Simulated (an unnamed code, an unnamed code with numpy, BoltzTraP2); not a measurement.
# Band extrema and thermoelectric coefficients of PbS, part 4 of 4

Wanted: the gap, valleys, effective masses and constant-relaxation-time transport of PbS.

unnamed code; DFT LDA, scalar-relativistic, plane waves, PAW.

So far, hole density-of-states mass at 300 K (m_e): step 9 (Boltzmann transport at constant relaxation time) 2.11.

**10. BoltzTraP2 (continued)**

Resolved: 1.6 or more steps of the interpolation mesh to the thermal or Fermi wavevector, and some 400 points in the thermal shell; interpolated between the rows of .condtens and .halltens to the stated doping. Transport, by row:

| T (K) | doping (cm^-3, + holes) | mu - E_VBM (eV) | S x (uV/K) | S y (uV/K) | S z (uV/K) | sigma/tau x (1/(Ω m s)) | sigma/tau y (1/(Ω m s)) | sigma/tau z (1/(Ω m s)) | kappa_e/tau x (W/(m K s)) | kappa_e/tau y (W/(m K s)) | kappa_e/tau z (W/(m K s)) | R_H xyz, B along z (cm³/C) | resolved by the mesh |
| --- | --- | --- | --- | --- | --- | --- | --- | --- | --- | --- | --- | --- | --- |
| 300 | -1.00e21 | 1.699 | -28 | -42.6 | -42.6 | 6.12e18 | 7.17e19 | 7.17e19 | 3.10e13 | 5.62e14 | 5.62e14 | -0.00143 | no |
| 300 | -3.00e20 | 1.594 | -159.7 | -37.6 | -37.6 | 1.67e18 | 4.38e19 | 4.38e19 | 7.23e12 | 3.24e14 | 3.24e14 | -0.00236 | no |
| 300 | -1.00e20 | 1.522 | -350.9 | -100.6 | -100.6 | 1.77e17 | 2.65e19 | 2.65e19 | 7.81e11 | 9.88e13 | 9.88e13 | -0.00442 | no |
| 300 | -3.00e19 | 1.464 | -515.8 | -206.5 | -206.5 | 2.14e16 | 7.25e18 | 7.25e18 | 1.54e11 | 3.67e13 | 3.67e13 | -0.0239 | no |
| 300 | -1.00e19 | 1.428 | -612.1 | -291.8 | -291.8 | 5.53e15 | 2.40e18 | 2.40e18 | 5.74e10 | 1.28e13 | 1.28e13 | -0.0989 | no |
| 300 | -1.00e18 | 1.365 | -804.4 | -485.3 | -485.3 | 5.02e14 | 2.42e17 | 2.42e17 | 6.25e9 | 1.29e12 | 1.29e12 | -1.17 | no |
| 300 | 1.00e18 | 0.1134 | 365.4 | 550.4 | 550.4 | 2.85e13 | 1.75e17 | 1.75e17 | 51800000 | 5.73e11 | 5.73e11 | 10.5 | no |
| 300 | 1.00e19 | 0.0501 | 166.2 | 343.7 | 343.7 | 2.36e14 | 1.92e18 | 1.92e18 | 5.33e8 | 6.30e12 | 6.30e12 | 0.967 | no |
| 300 | 3.00e19 | 0.0133 | 77.6 | 232.5 | 232.5 | 4.81e14 | 6.77e18 | 6.77e18 | 1.54e9 | 2.30e13 | 2.30e13 | 0.278 | no |
| 300 | 1.00e20 | -0.0446 | 1.2 | 101.2 | 101.2 | 6.65e14 | 2.68e19 | 2.68e19 | 2.62e9 | 1.04e14 | 1.04e14 | 0.073 | no |
| 300 | 3.00e20 | -0.1432 | -90.3 | 28.4 | 28.4 | 2.68e14 | 4.58e19 | 4.58e19 | 3.00e9 | 3.99e14 | 3.99e14 | 0.0387 | no |
| 300 | 1.00e21 | -0.2862 | 92.1 | 31.6 | 31.6 | 9.72e14 | 7.85e19 | 7.85e19 | 4.89e9 | 7.11e14 | 7.11e14 | -1.03e-4 | no |
| 600 | -1.00e21 | 1.68 | -61.3 | -75 | -75 | 4.63e18 | 7.14e19 | 7.14e19 | 3.20e13 | 1.08e15 | 1.08e15 | -0.00161 | yes |
| 600 | -3.00e20 | 1.562 | -190.1 | -101.7 | -101.7 | 1.50e18 | 3.74e19 | 3.74e19 | 8.41e12 | 4.56e14 | 4.56e14 | -0.00286 | no |
| 600 | -1.00e20 | 1.479 | -312.6 | -173.6 | -173.6 | 3.89e17 | 1.68e19 | 1.68e19 | 2.11e12 | 1.56e14 | 1.56e14 | -0.00645 | no |
| 600 | -3.00e19 | 1.404 | -432.7 | -272.3 | -272.3 | 9.75e16 | 5.55e18 | 5.55e18 | 5.36e11 | 4.69e13 | 4.69e13 | -0.0202 | no |
| 600 | -1.00e19 | 1.343 | -532.9 | -365.5 | -365.5 | 3.05e16 | 1.89e18 | 1.89e18 | 1.69e11 | 1.57e13 | 1.57e13 | -0.0601 | no |
| 600 | -1.00e18 | 1.222 | -733.8 | -563.2 | -563.2 | 2.96e15 | 1.91e17 | 1.91e17 | 1.65e10 | 1.57e12 | 1.57e12 | -0.6 | no |
| 600 | 1.00e18 | 0.2485 | 439.9 | 561.4 | 561.4 | 1.03e13 | 2.05e17 | 2.05e17 | 35100000 | 1.41e12 | 1.41e12 | 9.09 | no |
| 600 | 1.00e19 | 0.1269 | 241.8 | 361.4 | 361.4 | 9.40e13 | 2.07e18 | 2.07e18 | 3.46e8 | 1.44e13 | 1.44e13 | 0.905 | no |
| 600 | 3.00e19 | 0.0646 | 148.2 | 263.8 | 263.8 | 2.35e14 | 6.24e18 | 6.24e18 | 1.00e9 | 4.55e13 | 4.55e13 | 0.301 | no |
| 600 | 1.00e20 | -0.016 | 49.9 | 155.1 | 155.1 | 4.52e14 | 2.00e19 | 2.00e19 | 3.01e9 | 1.73e14 | 1.73e14 | 0.0938 | no |
| 600 | 3.00e20 | -0.1175 | 1.5 | 79.7 | 79.7 | 4.43e14 | 4.44e19 | 4.44e19 | 8.95e9 | 5.85e14 | 5.85e14 | 0.0345 | no |
| 600 | 1.00e21 | -0.253 | 108.5 | 67.6 | 67.6 | 7.57e14 | 8.06e19 | 8.06e19 | 1.07e10 | 1.38e15 | 1.38e15 | 0.00152 | yes |
| 900 | -1.00e21 | 1.652 | -89.6 | -112.4 | -112.4 | 3.58e18 | 6.83e19 | 6.83e19 | 3.03e13 | 1.40e15 | 1.40e15 | -0.00168 | yes |
| 900 | -3.00e20 | 1.515 | -207.6 | -164.7 | -164.7 | 1.24e18 | 2.98e19 | 2.98e19 | 8.45e12 | 5.33e14 | 5.33e14 | -0.00369 | yes |
| 900 | -1.00e20 | 1.413 | -312.8 | -241.7 | -241.7 | 3.94e17 | 1.19e19 | 1.19e19 | 2.56e12 | 1.87e14 | 1.87e14 | -0.00925 | yes |
| 900 | -3.00e19 | 1.312 | -421.7 | -339.5 | -339.5 | 1.14e17 | 3.83e18 | 3.83e18 | 7.32e11 | 5.70e13 | 5.70e13 | -0.0289 | yes |
| 900 | -1.00e19 | 1.225 | -518.1 | -432.5 | -432.5 | 3.74e16 | 1.30e18 | 1.30e18 | 2.40e11 | 1.91e13 | 1.91e13 | -0.0851 | yes |
| 900 | -1.00e18 | 1.045 | -717.3 | -629.4 | -629.4 | 3.72e15 | 1.32e17 | 1.32e17 | 2.38e10 | 2.06e12 | 2.06e12 | -0.843 | yes |
| 900 | 1.00e18 | 0.4146 | 156.9 | 610.3 | 610.3 | 5.77e12 | 1.60e17 | 1.60e17 | 2.87e9 | 2.36e12 | 2.36e12 | 9.07 | yes |
| 900 | 1.00e19 | 0.2345 | 306.2 | 412.6 | 412.6 | 4.50e13 | 1.59e18 | 1.59e18 | 5.20e8 | 2.25e13 | 2.25e13 | 1.13 | yes |
| 900 | 3.00e19 | 0.146 | 215.6 | 318.6 | 318.6 | 1.22e14 | 4.68e18 | 4.68e18 | 1.15e9 | 6.85e13 | 6.85e13 | 0.38 | yes |
| 900 | 1.00e20 | 0.0417 | 121.6 | 218.8 | 218.8 | 2.94e14 | 1.46e19 | 1.46e19 | 3.79e9 | 2.36e14 | 2.36e14 | 0.117 | yes |
| 900 | 3.00e20 | -0.0689 | 68.8 | 143.6 | 143.6 | 4.56e14 | 3.58e19 | 3.58e19 | 1.05e10 | 7.08e14 | 7.08e14 | 0.0396 | yes |
| 900 | 1.00e21 | -0.2123 | 99.5 | 108.1 | 108.1 | 7.07e14 | 7.58e19 | 7.58e19 | 1.69e10 | 1.80e15 | 1.80e15 | 0.00587 | yes |

Where its mesh resolves the carriers it lies within 36 µV/K of the own sums, in the mean over directions.

**11. Results**

```json
{"gap": "1.471 eV, indirect", "valence-band maximum": "k = (-0.5, 0, 0.41)", "conduction-band minimum": "k = (-0.5, 0, 0.42)", "electron masses (mₑ)": "0.135, 0.15, 54.3", "electron valleys": "4", "hole valleys": "4", "hole masses along [100], from the top branch down (mₑ)": "", "hole masses along [001], from the top branch down (mₑ)": "0.147", "Seebeck coefficient at 300 K, n-type 1e19 cm⁻³ (x, y, z)": "-610, -278, -278 µV/K", "Seebeck coefficient at 300 K, p-type 1e19 cm⁻³ (x, y, z)": "186, 287, 287 µV/K"}
```

**Reading.** PbS has an indirect gap of 1.47 eV at this level, from k = (-0.5, 0, 0.41) to k = (-0.5, 0, 0.42), with conductivity masses of 0.21 mₑ (from the curvature) for electrons and 0.16 mₑ (thermal average) for holes. The thermal electron mass at 300 K is 0.15 mₑ, far from the curvature value, so the band is not a simple parabola over kT or further valleys take part. The conduction valley is strongly anisotropic: its heaviest mass is 402 times its lightest. A second conduction valley lies only 0.100 eV higher and fills at high doping or temperature. BoltzTraP2 and the finer own interpolation differ by 2 µV/K in the median over 14 shared points, 36 at most. Between 1e17 and 1e18 cm⁻³ the Seebeck coefficient of holes falls by 198 µV/K, the (k/e) ln 10 = 198 µV/K a decade of a non-degenerate gas. At 300 K and 1e18 cm⁻³ the holes give a Lorenz number of 1.37e-8 V²/K², against 1.86e-8 for one parabolic band: bands that are flat along one direction or narrow against kT pull it down (1.49e-8 in two dimensions). At 300 K and 1e18 cm⁻³ the electrons give a Lorenz number of 1.39e-8 V²/K², against 1.86e-8 for one parabolic band: bands that are flat along one direction or narrow against kT pull it down (1.49e-8 in two dimensions). The order of the valleys is fragile: by their volume potentials in LDA the Z valley drops below the k = (-0.5, 0, 0.42) valley at a volume change of about -1.7 %. Semilocal functionals usually give gaps that are too small, and light masses that are too light along with them. Spin–orbit coupling is left out, which can shift and split bands of the heavier elements. A valley off the symmetry points is so flat that its masses mean little at room temperature. The relaxation ended in space group P4/nmm.

Wall times in the study that this comes from, which may hold more runs than are used here (LDA, PbS, 4 atoms), all on 2 threads of Intel Xeon Platinum 8488C (Sapphire Rapids), shared host:

| program | run | k-mesh | cutoff | dense mesh | runs | wall time |
| --- | --- | --- | --- | --- | --- | --- |
| unnamed code | SCF | 2×4×4 | 420 eV | – | 1 | 2.2 s |
| unnamed code | cell relaxation | 4×6×6 | 420 eV | – | 2 | 29 to 50 s each |
| unnamed code | SCF, dense-mesh levels and bands, from a saved state | 4×6×6 | 420 eV | 6×14×14 | 1 | 45 s |
| unnamed code | SCF and states at listed k-points, from a saved state | 4×6×6 | 420 eV | – | 3 | 19 to 47 s each |
| BoltzTraP2 | BoltzTraP2 interpolation and integration | – | – | 6×14×14 | 1 | 4.7 s |

[Launcher and loader lines and one remark on files are left out of these logs.]

[Logs are printed without paths, hosts, clocks, repeated set-up lines and the standing remarks that a program may print on its own settings, such as how far it seeks lower states.]

[Hosts, paths, dates, database ids (printed as entryN), source tags and the programs' standing remarks are cut or masked in the printed files.]
